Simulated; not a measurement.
Below: the vibrational modes at Γ of LuAs (Fm-3m), space group Fm-3m.

Computed with an electronic-structure code: DFT LDA, scalar-relativistic, plane waves, PAW; PAW set soft_1. Run with cutoff 420 eV, 12×12×12 k-mesh, Methfessel-Paxton occupations, smearing width 0.2 eV, PAW set soft 1. With no gap, or one that is small against the smearing, the frequencies hang on the k mesh and the smearing, most of all near Kohn anomalies. Spin-orbit coupling is left out, which can matter for the heavy elements here. The PAW files were made for PBE and serve the other functionals too.

Patterns of degenerate modes are one choice out of their space. Modes at Γ, with each element's share of the kinetic energy:

```
mode  frequency (cm⁻¹)  symmetry  Lu %  As %
   1               0.0  acoustic    70    30
   2               0.0  acoustic    70    30
   3               0.0  acoustic    70    30
   4             181.4       T1u    30    70
   5             181.4       T1u    30    70
   6             181.4       T1u    30    70
```

Displacements in mode 4 (181.4 cm⁻¹), the largest set to 1:
```
Lu1  0.00  0.00 -0.43
As2  0.00  0.00  1.00
```

Read off the main features.

The highest mode in this list at Γ, 181.4 cm⁻¹, is mostly motion of As (70 % of the kinetic energy). 2 atoms give 6 modes, of which three are translations at zero and 3 are optical. In the optical mode the centre of mass rests, so As takes the share M(Lu)/(M(As) + M(Lu)) = 70 % of the kinetic energy.

Cost of the run (DFPT phonons, LDA, LuAs, 2 atoms, k-mesh 12×12×12, cutoff 420 eV): 10 s of wall time on 8 threads of Arm Neoverse V1, shared host.

[Logs are printed without paths, hosts, clocks, repeated set-up lines and the standing remarks that a program may print on its own settings, such as how far it seeks lower states.]

[Hosts, paths, dates, database ids (printed as entryN), source tags and the programs' standing remarks are cut or masked in the printed files.]
